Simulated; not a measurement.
# Sn (Fd-3m, 2 atoms in the cell) under uniaxial strain along [001]

Aim: how do the optical modes of Sn (Fd-3m, 2 atoms in the cell) shift and split under this strain?

Method: DFT r2SCAN, scalar-relativistic, plane waves, PAW; PAW set soft_1.

The database entry behind the starting cell differs from later determinations by our own check (about 0.3 % short, nanocrystals), so it need not match the best structure at ambient conditions.

**1. The starting structure**

The structure is cubic, space group Fd-3m (No. 227). The conventional cell has a = 6.467 Å, b = 6.467 Å, c = 6.467 Å, α = 90.00°, β = 90.00°, γ = 90.00°. Sn has 4 Sn at 2.80 Å nearest.

**2. Bringing the structure to rest**

The cell and atoms are relaxed, since residual forces and stress would shift the frequencies.

input.yaml

```yaml
crystal:
  lattice:
    - [0.0, 3.2333428, 3.2333428]
    - [3.2333428, 0.0, 3.2333428]
    - [3.2333428, 3.2333428, 0.0]
  atoms:
    - { symbol: Sn, position: [0.5, 0.5, 0.5] }
    - { symbol: Sn, position: [0.75, 0.75, 0.75] }
kpoints:
  mp_grid: { grid: [12, 12, 12] }
hamiltonian:
  xc: r2scan
  pseudopotentials: { kind: paw, paw: { folder: soft_1 } }
scf:
  occupations: { method: gaussian, width: 0.1 }
output:
  forces: true
  stress: true
  eigenvalues: true
relax:
  adjacent_minimum: "off"
  f_tol: 0.005
  max_steps: 80
  cell: { stress_tol: 0.05 }
```

The run is started by

```sh
$ dft run input.yaml --threads 4 --pin off --max-ram 10240MiB --backend cpu --events-out ev --progress --plain --runs-dir out
```

Numbers of over 12 decimals in the logs are rounded to 6 here.

The log of the run:

```text
Engine: dft, x86_64-unknown-linux-gnu
Pseudopotentials: kind: paw
Pseudopotential: Sn, paw, valence charge 14, recommended cutoff 500 eV (meta_gga), soft_1/Sn.paw
Functional definition: r2SCAN
  parameter k0 = 0.174
  parameter k1 = 0.065
  parameter a1 = 4.9479
  exchange = r2scan_x(k0 = k0, k1 = k1, a1 = a1)
  correlation = r2scan_c
Crystal: 2 atoms, lattice volume = 67.606 Å³
Basis set: ecut = 500 eV, 1759 PW (Γ), exchange–correlation on 144×144×144 points (64 copies of the dense FFT grid, shifted against one another)
Bands: 18, of which v1, the nominal top of the filled ones, is band 14 counted from 1 (13 counted from 0)
Symmetry: 48 space group operations
Space group: Fd-3m (ITA 227), of the structure as read, at distance tolerance 4.1e-5 Å
k-points: 72 of 1728
Non-local potential: Sn, projectors of the file, l = 0: 2, l = 1: 2, l = 2: 2, l = 3: 1
PAW form: soft (Blöchl's): semilocal exchange-correlation on the pseudo side does not see the compensation charge
PAW frozen core: Sn, regenerated for the run's functional (the file was generated under x = pbe(κ = 0.804, μ = 0.219515), c = pbe(β = 0.066725))
PAW one-centre angular grid: Sn, 590 points (default); XC on 160 Gauss nodes
Initial density: superposition of atomic densities (chi_scale 0.1, normalization cell)
Initial wavefunctions: pseudopotential atomic-orbital guess
Functional: x = r2scan, c = r2scan; τ floored in thin density (d = 2e-4 eV/Å³)
iter 1 solved again at ethr=1.20e-3 eV; its pass at ethr=3.10e-3 eV (dr2=3.35e-1 eV) is discarded
SCF iter   1: F=—  HF=-12077.314119 eV  |F-HF|=—  |Δ(HF+E_count)|=         —  Δρ=2.26e-2  dr2=3.37e-1  dr2_τ=4.93e-3  ethr=1.20e-3  ⟨swp⟩=1.0  Hψ=8937  notcnv=0
preconditioner: auto → Kerker (q_TF=auto, 2.356 Å⁻¹)  [metal: Δε(μ)=0.098 eV  Ē_g=20.987 eV  σ=0.100 eV  W_gap=0.44  n_scr=14 (ndim 8)  ℏωp=23.9 eV  f_vac=0.004  D(μ)=0.05/eV (n_scr^D=0)]
SCF iter   2: F=—  HF=-12077.363516 eV  |F-HF|=—  |Δ(HF+E_count)|=   4.94e-2  Δρ=1.55e-2  dr2=1.74e-1  dr2_τ=1.17e-3  ethr=1.20e-3  ⟨swp⟩=2.0  Hψ=1526  notcnv=0
preconditioner: auto → none  [insulator: Δε(μ)=0.140 eV  Ē_g=21.058 eV  σ=0.100 eV  W_gap=0.58  n_scr=14 (ndim 8)  ℏωp=23.9 eV  f_vac=0.008  D(μ)=0.04/eV (n_scr^D=0)  ε∞_Penn≈2.3]
SCF iter   3: F=—  HF=-12077.387297 eV  |F-HF|=—  |Δ(HF+E_count)|=   2.38e-2  Δρ=2.39e-3  dr2=4.35e-3  dr2_τ=5.78e-5  ethr=6.21e-4  ⟨swp⟩=2.8  Hψ=1844  notcnv=0
SCF iter   4: F=—  HF=-12077.387910 eV  |F-HF|=—  |Δ(HF+E_count)|=   6.13e-4  Δρ=5.19e-4  dr2=2.00e-4  dr2_τ=3.54e-6  ethr=1.55e-5  ⟨swp⟩=2.0  Hψ=2050  notcnv=0
SCF iter   5: F=—  HF=-12077.387995 eV  |F-HF|=—  |Δ(HF+E_count)|=   8.48e-5  Δρ=9.82e-5  dr2=4.94e-6  dr2_τ=1.59e-7  ethr=7.13e-7  ⟨swp⟩=2.0  Hψ=2306  notcnv=0
SCF iter   6: F=—  HF=-12077.387997 eV  |F-HF|=—  |Δ(HF+E_count)|=   1.89e-6  Δρ=1.61e-5  dr2=8.77e-8  dr2_τ=1.35e-9  ethr=3.57e-10  ⟨swp⟩=5.9  Hψ=7157  notcnv=0
SCF iter   7: F=-12077.387997 eV  HF=-12077.387997 eV  |F-HF|=1.93e-9  |Δ(HF+E_count)|=   1.05e-7  Δρ=2.33e-6  dr2=1.84e-9  dr2_τ=3.99e-11  ethr=3.13e-10  ⟨swp⟩=3.0  Hψ=4458  notcnv=0
SCF 1 converged in 7 iterations: F = -12077.387997 eV  dr2 = 1.84e-9
  greatest PAW one-centre occupation: 0.989 electrons in one spin orbital (limit 2), on the Sn atom at site 1 (counted from 0), in its partial waves of l = 2
relax step   1: F+E_penalty+E_count = -12077.38799701 eV  Δ(F+E_penalty+E_count) = +0.000e0 eV  max|allowed force component| = 2.313e-18 eV/Å  Δτ_max = 0.0000 Å  P = +2.242 GPa  Ω = 67.606 Å³  (7 SCF iters, dr2 threshold 1.00e-7 eV, accepted)
Crystal: 2 atoms, lattice volume = 73.119 Å³
Basis set: ecut = 500 eV, 1837 PW (Γ), exchange–correlation on 144×144×144 points (64 copies of the dense FFT grid, shifted against one another)
Initial density: handed on by an earlier stage of this run
Initial wavefunctions: those handed on with the density
iter 1 solved again at ethr=1.28e-5 eV; its pass at ethr=3.10e-3 eV (dr2=3.58e-3 eV) is discarded
SCF iter   1: F=—  HF=-12077.292847 eV  |F-HF|=—  |Δ(HF+E_count)|=         —  Δρ=1.59e-3  dr2=3.48e-3  dr2_τ=2.39e-2  ethr=1.28e-5  ⟨swp⟩=2.9  Hψ=9365  notcnv=0
preconditioner: auto → Kerker (q_TF=auto, 2.325 Å⁻¹)  [metal: Δε(μ)=0.129 eV  Ē_g=20.707 eV  σ=0.100 eV  W_gap=0.49  n_scr=14 (ndim 8)  ℏωp=23.0 eV  f_vac=0.128  D(μ)=0.09/eV (n_scr^D=0)]
SCF iter   2: F=—  HF=-12077.399761 eV  |F-HF|=—  |Δ(HF+E_count)|=   1.07e-1  Δρ=1.65e-3  dr2=2.85e-3  dr2_τ=8.34e-6  ethr=1.24e-5  ⟨swp⟩=2.6  Hψ=2635  notcnv=0
preconditioner: auto → none  [insulator: Δε(μ)=0.128 eV  Ē_g=20.699 eV  σ=0.100 eV  W_gap=0.57  n_scr=14 (ndim 8)  ℏωp=23.0 eV  f_vac=0.123  D(μ)=0.13/eV (n_scr^D=0)  ε∞_Penn≈2.2]
SCF iter   3: F=—  HF=-12077.400080 eV  |F-HF|=—  |Δ(HF+E_count)|=   3.20e-4  Δρ=7.33e-4  dr2=6.59e-4  dr2_τ=9.06e-6  ethr=1.02e-5  ⟨swp⟩=1.0  Hψ=1296  notcnv=0
SCF iter   4: F=—  HF=-12077.400214 eV  |F-HF|=—  |Δ(HF+E_count)|=   1.33e-4  Δρ=3.43e-4  dr2=5.89e-5  dr2_τ=8.61e-7  ethr=2.36e-6  ⟨swp⟩=2.0  Hψ=1586  notcnv=0
SCF iter   5: F=—  HF=-12077.400240 eV  |F-HF|=—  |Δ(HF+E_count)|=   2.65e-5  Δρ=2.52e-4  dr2=2.90e-5  dr2_τ=3.01e-7  ethr=2.10e-7  ⟨swp⟩=1.0  Hψ=1296  notcnv=0
SCF iter   6: F=—  HF=-12077.400253 eV  |F-HF|=—  |Δ(HF+E_count)|=   1.27e-5  Δρ=1.38e-4  dr2=8.87e-6  dr2_τ=1.08e-7  ethr=1.03e-7  ⟨swp⟩=1.0  Hψ=1296  notcnv=0
SCF iter   7: F=—  HF=-12077.400258 eV  |F-HF|=—  |Δ(HF+E_count)|=   5.44e-6  Δρ=6.61e-5  dr2=1.99e-6  dr2_τ=2.64e-8  ethr=3.17e-8  ⟨swp⟩=1.7  Hψ=1507  notcnv=0
SCF iter   8: F=-12077.400260 eV  HF=-12077.400260 eV  |F-HF|=2.05e-8  |Δ(HF+E_count)|=   1.64e-6  Δρ=7.36e-6  dr2=2.30e-8  dr2_τ=3.08e-10  ethr=7.14e-10  ⟨swp⟩=3.8  Hψ=5279  notcnv=0
SCF 2 converged in 8 iterations: F = -12077.400260 eV  dr2 = 2.30e-8
relax step   2: F+E_penalty+E_count = -12077.40025991 eV  Δ(F+E_penalty+E_count) = -1.226e-2 eV  max|allowed force component| = 6.072e-17 eV/Å  Δτ_max = 0.0000 Å  P = -1.252 GPa  Ω = 73.119 Å³  energy of the carried Pulay correction = -1.459e-4 eV  (8 SCF iters, dr2 threshold 2.00e-7 eV, accepted)
Crystal: 2 atoms, lattice volume = 71.043 Å³
Basis set: ecut = 500 eV, 1807 PW (Γ), exchange–correlation on 144×144×144 points (64 copies of the dense FFT grid, shifted against one another)
iter 1 solved again at ethr=1.57e-6 eV; its pass at ethr=3.10e-3 eV (dr2=4.38e-4 eV) is discarded
SCF iter   1: F=—  HF=-12077.397677 eV  |F-HF|=—  |Δ(HF+E_count)|=         —  Δρ=5.68e-4  dr2=4.25e-4  dr2_τ=3.02e-3  ethr=1.57e-6  ⟨swp⟩=2.6  Hψ=8690  notcnv=0
preconditioner: auto → none  [insulator: Δε(μ)=0.141 eV  Ē_g=20.822 eV  σ=0.100 eV  W_gap=0.56  n_scr=14 (ndim 8)  ℏωp=23.3 eV  f_vac=0.095  D(μ)=0.10/eV (n_scr^D=0)  ε∞_Penn≈2.3]
SCF iter   2: F=—  HF=-12077.409362 eV  |F-HF|=—  |Δ(HF+E_count)|=   1.17e-2  Δρ=4.80e-4  dr2=1.59e-4  dr2_τ=8.03e-7  ethr=1.52e-6  ⟨swp⟩=2.2  Hψ=2344  notcnv=0
SCF iter   3: F=—  HF=-12077.409434 eV  |F-HF|=—  |Δ(HF+E_count)|=   7.17e-5  Δρ=1.23e-4  dr2=1.15e-5  dr2_τ=7.16e-7  ethr=5.69e-7  ⟨swp⟩=2.0  Hψ=2306  notcnv=0
SCF iter   4: F=—  HF=-12077.409430 eV  |F-HF|=—  |Δ(HF+E_count)|=   3.59e-6  Δρ=4.35e-5  dr2=8.84e-7  dr2_τ=3.93e-8  ethr=4.09e-8  ⟨swp⟩=2.0  Hψ=2306  notcnv=0
SCF iter   5: F=-12077.409431 eV  HF=-12077.409431 eV  |F-HF|=3.19e-8  |Δ(HF+E_count)|=   3.87e-7  Δρ=1.30e-5  dr2=8.21e-8  dr2_τ=1.37e-9  ethr=7.14e-10  ⟨swp⟩=6.9  Hψ=6493  notcnv=0
SCF 3 converged in 5 iterations: F = -12077.409431 eV  dr2 = 8.21e-8
relax step   3: F+E_penalty+E_count = -12077.40943084 eV  Δ(F+E_penalty+E_count) = -9.171e-3 eV  max|allowed force component| = 4.626e-17 eV/Å  Δτ_max = 0.0000 Å  P = -0.122 GPa  Ω = 71.043 Å³  energy of the carried Pulay correction = -9.233e-5 eV  (5 SCF iters, dr2 threshold 2.00e-7 eV, accepted)
[...]
relax step   4: F+E_penalty+E_count = -12077.40951348 eV  Δ(F+E_penalty+E_count) = -8.265e-5 eV  max|allowed force component| = 2.949e-17 eV/Å  Δτ_max = 0.0000 Å  P = -0.002 GPa  Ω = 70.843 Å³  energy of the carried Pulay correction = -8.708e-5 eV  (4 SCF iters, dr2 threshold 3.71e-8 eV, accepted)
Initial wavefunctions: pseudopotential atomic-orbital guess (no wavefunctions were taken with the density)
iter 1 solved again at ethr=2.01e-7 eV; its pass at ethr=3.10e-3 eV (dr2=5.64e-5 eV) is discarded
SCF iter   1: F=—  HF=-12077.409495 eV  |F-HF|=—  |Δ(HF+E_count)|=         —  Δρ=9.62e-5  dr2=1.29e-7  dr2_τ=2.14e-8  ethr=2.01e-7  ⟨swp⟩=3.7  Hψ=11118  notcnv=0
preconditioner: auto → Kerker (q_TF=auto, 2.337 Å⁻¹)  [metal: Δε(μ)=0.140 eV  Ē_g=20.826 eV  σ=0.100 eV  W_gap=0.50  n_scr=14 (ndim 8)  ℏωp=23.3 eV  f_vac=0.101  D(μ)=0.08/eV (n_scr^D=0)]
SCF iter   2: F=—  HF=-12077.409575 eV  |F-HF|=—  |Δ(HF+E_count)|=   8.01e-5  Δρ=4.87e-5  dr2=3.44e-8  dr2_τ=3.70e-7  ethr=4.59e-10  ⟨swp⟩=2.2  Hψ=1975  notcnv=0
SCF iter   3: F=—  HF=-12077.409593 eV  |F-HF|=—  |Δ(HF+E_count)|=   1.78e-5  Δρ=1.19e-6  dr2=7.14e-10  dr2_τ=3.30e-11  ethr=1.23e-10  ⟨swp⟩=2.7  Hψ=2315  notcnv=0
SCF iter   4: F=—  HF=-12077.409593 eV  |F-HF|=—  |Δ(HF+E_count)|=   2.36e-8  Δρ=4.67e-7  dr2=2.31e-10  dr2_τ=2.12e-12  ethr=2.55e-12  ⟨swp⟩=3.0  Hψ=2418  notcnv=0
SCF iter   5: F=—  HF=-12077.409593 eV  |F-HF|=—  |Δ(HF+E_count)|=   1.75e-9  Δρ=2.14e-7  dr2=4.07e-11  dr2_τ=2.55e-12  ethr=1.00e-12  ⟨swp⟩=2.0  Hψ=1588  notcnv=0
SCF iter   6: F=-12077.409593 eV  HF=-12077.409593 eV  |F-HF|=1.82e-12  |Δ(HF+E_count)|=  8.19e-11  Δρ=5.69e-8  dr2=3.82e-12  dr2_τ=1.16e-13  ethr=1.00e-12  ⟨swp⟩=6.4  Hψ=5240  notcnv=0
SCF 5 converged in 6 iterations: F = -12077.409593 eV  dr2 = 3.82e-12
relax step   5: F+E_penalty+E_count = -12077.40959257 eV  Δ(F+E_penalty+E_count) = -7.908e-5 eV  max|allowed force component| = 6.187e-17 eV/Å  Δτ_max = 0.0000 Å  P = -0.003 GPa  Ω = 70.843 Å³  stress off target by 2.73e-3 GPa  SCF on the basis re-selected at this cell (its energy is not comparable with the rows above)  (6 SCF iters)
basis re-selected at this cell: Δ(F+E_penalty+E_count) = -7.908e-5 eV, ΔP = -0.001 GPa vs the last step (what re-selecting the basis moved, of the pressure what is left beyond the Pulay correction that the steps carried, after the strain that the cell walked since its last selection, with what the two solves' SCF thresholds leave and, on support functions, any second-order correction that the steps lacked; it is no m [...]
SCF converged after 6 iterations
Free energy (F): -12077.409593 eV
Harris-Foulkes:  -12077.409593 eV  (|F-HF|=1.82e-12)
Internal energy: -12077.409197 eV  (E = F + TS)
E sigma→0 (E₀):  -12077.409395 eV
Entropy (-TS):   -0.000396 eV (-0.198 meV/atom)
Fermi energy:    7.363165 eV
--- Per-component energies (eV) ---
  E_band       = -276.118383
  E_kinetic    = 334.079003
  E_local      = -2662.680922  (includes V_loc(G=0)·N_el)
  E_nonlocal   = 289.082296
  E_hartree    = 1295.190824
  E_xc         = -229.224448
  E_vxc        = -168.557534  (∫ρ·V_xc dr)
  E_paw        = -8790.671153  (= ΣΔE_a)
  E_vpaw       = -669.502703  (= ΣTr[D̂ρ^β])
  E_aug_tail   = 0.000194  (compensation charges beyond the density's cutoff)
  E_vtau       = 11.079524  (kinetic-family band-sum trace: ∫τ·v_τ [+ j·A + Jᵃ·Aᵃ] dr)
  E_ewald      = -2314.655635
  E_core_change = 1.470642  (= ΣΔE_core)
  E_smearing   = -0.000396  (= −TS)
  E_closure    = 0.000000  (closes the sum)
  Σ components = -12077.409593   (vs F -12077.409593, Δ=0.00e0)
--- Forces (eV/Å), atoms counted from 1 ---
  atom   1  Sn     0.00000000     0.00000000    -0.00000000
  atom   2  Sn     0.00000000    -0.00000000     0.00000000
  max |Σ_I F_I| component: 9.25e-17 eV/Å
--- Stress (GPa, compression-positive) ---
       -0.002733       0.000000      -0.000000
       -0.000000      -0.002733       0.000000
        0.000000       0.000000      -0.002733
  P = ⅓ Tr σ = -0.0027 GPa (-0.027 kbar)
--- Band table (eV; the first three rows and the last of 72) ---
  k-point 0: bands = [... 10 lower, -3.5213, 6.7418, 7.3679, 7.3679, 7.3679, 9.5811, 9.5811, 9.5811]
  k-point 1: bands = [... 10 lower, -3.4527, 5.7687, 7.2275, 7.2275, 7.8905, 9.7631, 9.7631, 9.8898]
  k-point 2: bands = [... 10 lower, -3.2500, 4.4651, 6.9244, 6.9244, 7.9649, 10.1543, 10.1543, 10.8207]
  k-point 71: bands = [... 10 lower, -0.3123, -0.3123, 4.2533, 4.2533, 10.9079, 10.9079, 11.5721, 11.5721]
--- Relaxed structure (4 steps of the walk, 4 accepted, 1 SCFs on fresh bases) ---
  F+E_penalty+E_count = -12077.40959257 eV   max|allowed force component| = 6.187e-17 eV/Å   (the final SCF, on the basis selected at the relaxed cell)
  cell:  # Å, volume = 70.8429 Å³
    - [0, 3.284144, 3.284144]
    - [3.284144, 0, 3.284144]
    - [3.284144, 3.284144, 0]
  atoms:
    - { symbol: Sn, position: [0.500000, 0.500000, 0.500000] }
    - { symbol: Sn, position: [0.750000, 0.750000, 0.750000] }
```

The job ended after 11 s (4 threads of AMD EPYC 7B13 (Zen 3), shared host; peak memory 0.7 GiB).

Relaxation path:

```tsv
step	energy less that of the first step (eV)	largest force component (eV/Å)	pressure (GPa)	volume (Å³)
1	0.0000	0.0000	2.24	67.61
2	-0.0123	0.0000	-1.25	73.12
3	-0.0214	0.0000	-0.12	71.04
4	-0.0215	0.0000	0.00	70.84
5*	-0.0216	0.0000	0.00	70.84
```

Relaxation steps marked * repeat the geometry before them on a plane-wave basis chosen anew for their cell, so energy and pressure can jump there.

Forces are held to the 48 operations that the run works with; a distortion that breaks them can't arise in this run.

```tsv
conventional cell, symmetrised	before	after	change
a (Å)	6.467	6.568	+1.6 %
b (Å)	6.467	6.568	+1.6 %
c (Å)	6.467	6.568	+1.6 %
volume (Å³/atom)	33.80	35.42	+4.8 %
```

Final coordinates:

```xyz
2
Lattice="0.0000 3.2841 3.2841 3.2841 0.0000 3.2841 3.2841 3.2841 0.0000" Properties=species:S:1:pos:R:3 pbc="T T T"
Sn    3.2841    3.2841    3.2841
Sn    4.9262    4.9262    4.9262
```

Numbers from this step:

| Property | Result |
| --- | --- |
| pressure | -0.002733 GPa |
| volume per atom | 35.42 Å³ |
| gap on the k-mesh | 0 eV |

In this step the volume went from 33.80 to 35.42 Å³/atom.

**3. Tight relaxation**

At this level the gap closes at Γ, and partly filled states there would soften the modes. So, after a tight relaxation on a Γ-centred mesh that is not shown, the volume is relaxed again on 12×12×12 points shifted off Γ, the mesh of all runs that follow.

input.yaml, the sections that differ from step 2:

```yaml
crystal:
  lattice:
    - [0.0, 3.2837473525, 3.2837473525]
    - [3.2837473525, 0.0, 3.2837473525]
    - [3.2837473525, 3.2837473525, 0.0]
  atoms:
    - { symbol: Sn, position: [0.5, 0.5, 0.5] }
    - { symbol: Sn, position: [0.75, 0.75, 0.75] }
kpoints:
  mp_grid: { grid: [12, 12, 12], shift: [0.5, 0.5, 0.5] }
scf:
  occupations: { method: gaussian, width: 0.015 }
relax:
  adjacent_minimum: "off"
  f_tol: 0.001
  max_steps: 60
  cell: { stress_tol: 0.01, fix: [shape] }
# hamiltonian, output: as in step 2
```

The log of the run:

```text
[...]
k-point 181: bands = [... 10 lower, -1.8206, 0.9141, 5.5281, 6.0639, 8.0447, 10.6304, 10.9203, 13.5768]
--- Relaxed structure (3 steps of the walk, 2 accepted, 1 SCFs on fresh bases) ---
[...]
cell:  # Å, volume = 70.8293 Å³
    - [0, 3.283934, 3.283934]
    - [3.283934, 0, 3.283934]
    - [3.283934, 3.283934, 0]
  atoms:
    - { symbol: Sn, position: [0.499964, 0.499964, 0.499964] }
    - { symbol: Sn, position: [0.750036, 0.750036, 0.750036] }
[key lines of the parts left out:]
SCF converged after 6 iterations
Free energy (F): -12077.410446 eV
Fermi energy:    7.385896 eV
P = ⅓ Tr σ = 0.0008 GPa (0.008 kbar)
```

Wall time 21 s (4 threads); peak memory 0.82 GiB; 82 s of CPU time.

Little changed from the start: no atom moved by 0.005 Å and no cell edge by 0.1 %.

This step gave:

```yaml
pressure: 7.81e-4 GPa
volume_per_atom: 35.41 Å³
gap_on_the_k_mesh: 0.1084 eV
```

The largest force component left is 0.036 meV/Å and the pressure is 0.001 GPa, within the tolerances set. The cell now holds 35.41 Å³/atom.

**4. Zone-centre response at rest**

The force constants come from the linear response of the density to a displacement.

The modes at rest are the reference of the series.

input.yaml, the sections that differ from step 3:

```yaml
crystal:
  lattice:
    - [0.0, 3.2839339089, 3.2839339089]
    - [3.2839339089, 0.0, 3.2839339089]
    - [3.2839339089, 3.2839339089, 0.0]
  atoms:
    - { symbol: Sn, position: [0.4999641386, 0.4999641386, 0.4999641386] }
    - { symbol: Sn, position: [0.7500358614, 0.7500358614, 0.7500358614] }
output:
  eigenvalues: true
phonons:
  method: dfpt
# kpoints, hamiltonian, scf: as in step 3
# relax: removed
```

The log of the run:

```text
[...]
Crystal: 2 atoms, lattice volume = 70.829 Å³
Basis set: ecut = 500 eV, 1807 PW (Γ), exchange–correlation on 180×180×180 points (125 copies of the dense FFT grid, shifted against one another)
Bands: 18, of which v1, the nominal top of the filled ones, is band 14 counted from 1 (13 counted from 0)
Symmetry: 12 space group operations
k-points: 468 of 1728 (irreducible under 2 space group operations, time reversal used)
[...]
SCF iter   9: F=-12077.410446 eV  HF=-12077.410446 eV  |F-HF|=3.64e-12  |Δ(HF+E_count)|=  9.09e-12  Δρ=2.16e-8  dr2=4.48e-13  dr2_τ=1.34e-14  ethr=1.00e-12  ⟨swp⟩=6.2  Hψ=38271  notcnv=0
SCF 1 converged in 9 iterations: F = -12077.410446 eV  dr2 = 4.48e-13
[...]
DFPT response loops at Γ: preconditioner auto → Resta (q_TF=auto, 2.337 Å⁻¹)  ε∞=23.5 (no band partly filled); β = 1.00, the filter's whole step (`scf.mixing.beta` (0.50) is not read by the response loops at its default; to damp them type it under 1.00, their step now; it binds the ground state too); Broyden in place of MSR1
SCF converged after 9 iterations
Free energy (F): -12077.410446 eV
[...]
Internal energy: -12077.410446 eV  (E = F + TS)
E sigma→0 (E₀):  -12077.410446 eV
Fermi energy:    7.385896 eV
[...]
--- Band table (eV; the first three rows and the last of 468) ---
  k-point 0: bands = [... 10 lower, -3.5031, 6.3807, 7.3310, 7.3310, 7.6279, 9.6336, 9.6336, 9.6523]
  k-point 1: bands = [... 10 lower, -3.4119, 5.4661, 6.9468, 7.2598, 8.0890, 9.7329, 9.8199, 10.2076]
  k-point 2: bands = [... 10 lower, -3.1876, 4.2180, 6.5718, 6.9833, 8.1191, 10.0851, 10.3033, 11.1071]
  k-point 467: bands = [... 10 lower, -1.8665, 0.9184, 5.9589, 6.1158, 7.6402, 10.6706, 10.7874, 13.3984]
--- Phonons (Γ-DFPT): 1 representative perturbation + reference, on 468 of 1728 k-points (Σ response iterations 8) ---
  k mesh reduced under 2 symmetry operations, with k and −k counted as one. Each operation leaves every solved perturbation unchanged. A smaller set is not considered because the functional reads the kinetic-energy density
  ASR residual: 5.950e-5 → 0.000e0 eV/Å²; symmetrization residual: 3.059e-12 eV/Å²
  ASR residual per site (eV/Å²): 5.95e-5 5.95e-5
  Γ frequencies (cm⁻¹): 0.00 0.00 0.00 191.10 191.10 191.38
  non-analytic LO–TO correction: not included (Born effective charges unavailable; polar crystals: no LO–TO splitting at Γ)
```

Wall time 71 s (4 threads); peak memory 3.3 GiB.

This step gave:

| Property | Result |
| --- | --- |
| sum-rule residual before enforcement | 5.95e-5 eV/Å² |
| highest optical mode at the zone centre (no LO-TO term) | 191.4 cm⁻¹ |
| lowest optical zone-centre mode | 191.1 cm⁻¹ |

Patterns of degenerate modes are one choice out of their space. Modes at Γ:

```tsv
mode	frequency (cm⁻¹)
1	0.0
2	0.0
3	0.0
4	191.1
5	191.1
6	191.4
```

Displacements in mode 4 (191.1 cm⁻¹), the largest set to 1:
```
Sn1  0.00 -1.00  1.00
Sn2  0.00  1.00 -1.00
```

Displacements in mode 6 (191.4 cm⁻¹), the largest set to 1:
```
Sn1 -1.00 -1.00 -1.00
Sn2  1.00  1.00  1.00
```

Before it was imposed, the acoustic sum rule was missed by 5.9e-5 eV/Å². Small misses are needed for a sound result but don't prove that mesh and cutoff are converged. The lowest optical mode is real, 191 cm⁻¹.

(Continued in part 2 of 2.)

[Logs are printed without paths, hosts, clocks, repeated set-up lines and the standing remarks that a program may print on its own settings, such as how far it seeks lower states.]

[Hosts, paths, dates, database ids (printed as entryN), source tags and the programs' standing remarks are cut or masked in the printed files.]
